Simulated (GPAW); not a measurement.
# Calculated records

## O K-edge XANES of SiO2 (Quartz, P3_121)

Symmetry: P3_121, No. 152, trigonal system. The conventional cell has a = 4.916 Å, b = 4.916 Å, c = 5.409 Å, α = 90.00°, β = 90.00°, γ = 120.00°. Nearest to Si lie 4 O at 1.61 Å. Nearest to O lie 2 Si at 1.61 Å. Farther neighbours and most contacts between anions are not listed.

```yaml
method: X-ray absorption from dipole matrix elements to empty bands, plane-wave PAW PBE (and 1 further level or step)
program: GPAW 26.7.0
settings_of_one_run: absorber element O, edge K, core hole FCH, cutoff 500 eV, 4×4×4 k-mesh, smearing width 0.02 eV, charge keyword 0 e, hole distance 4.916 Å, k mesh spectrum 5×5×4, empty bands 70, core width tabulated 0.1559 eV
cost: 4 runs, 4.2 min in all on 2 MPI ranks of AMD EPYC 7R43, shared host (the runs of this entry)
notes: The holes are only 4.9 Å apart, so the shape is probably not converged with cell size; no larger cell was run here. The mesh is coarse (0.30 Å⁻¹ between points), so small maxima may be mesh ripples. The structure is a published determination, not relaxed.
absorber_and_edge: O K, atom 4 of the ground-state input (counted from 1)
surroundings: 2 Si at 1.61 Å (bent, 144°, site symmetry 1)
highest_intensity_below_16_ev: 4.6 eV above the zero, height 3.01
photon_energy_of_the_zero_with_the_added_terms: 533.2 eV (raw 542.1 eV; uncertain by a few eV)
```

The O K edge of atom 4, with 2 Si at 1.61 Å (bent, 144°, site symmetry 1), has its highest intensity of the first 16 eV at 4.6 eV above the zero, near 538 eV in photon energy (uncertain by a few eV), 3.0 times the mean level of the first 20 eV (Gaussian full width 0.9 eV up to 4 eV, rising linearly to 3.5 eV at 25 eV). The neutral-cell energy lies +1.2 eV from the charged-cell zero, a gap made of the charged-cell error and of where the added electron settles.

[Logs are printed without paths, hosts, clocks, repeated set-up lines and the standing remarks that a program may print on its own settings, such as how far it seeks lower states.]

[Hosts, paths, dates, database ids (printed as entryN), source tags and the programs' standing remarks are cut or masked in the printed files.]

[Lists of maxima count a maximum above −3 eV only where it reaches 4 % of the highest in the window and stands out from its surroundings by 2 % of it (1.5 % where it reaches 55 %); shoulders and weaker maxima are passed over, and of the rest the first, up to two pre-edge ones and the few strongest are named.]
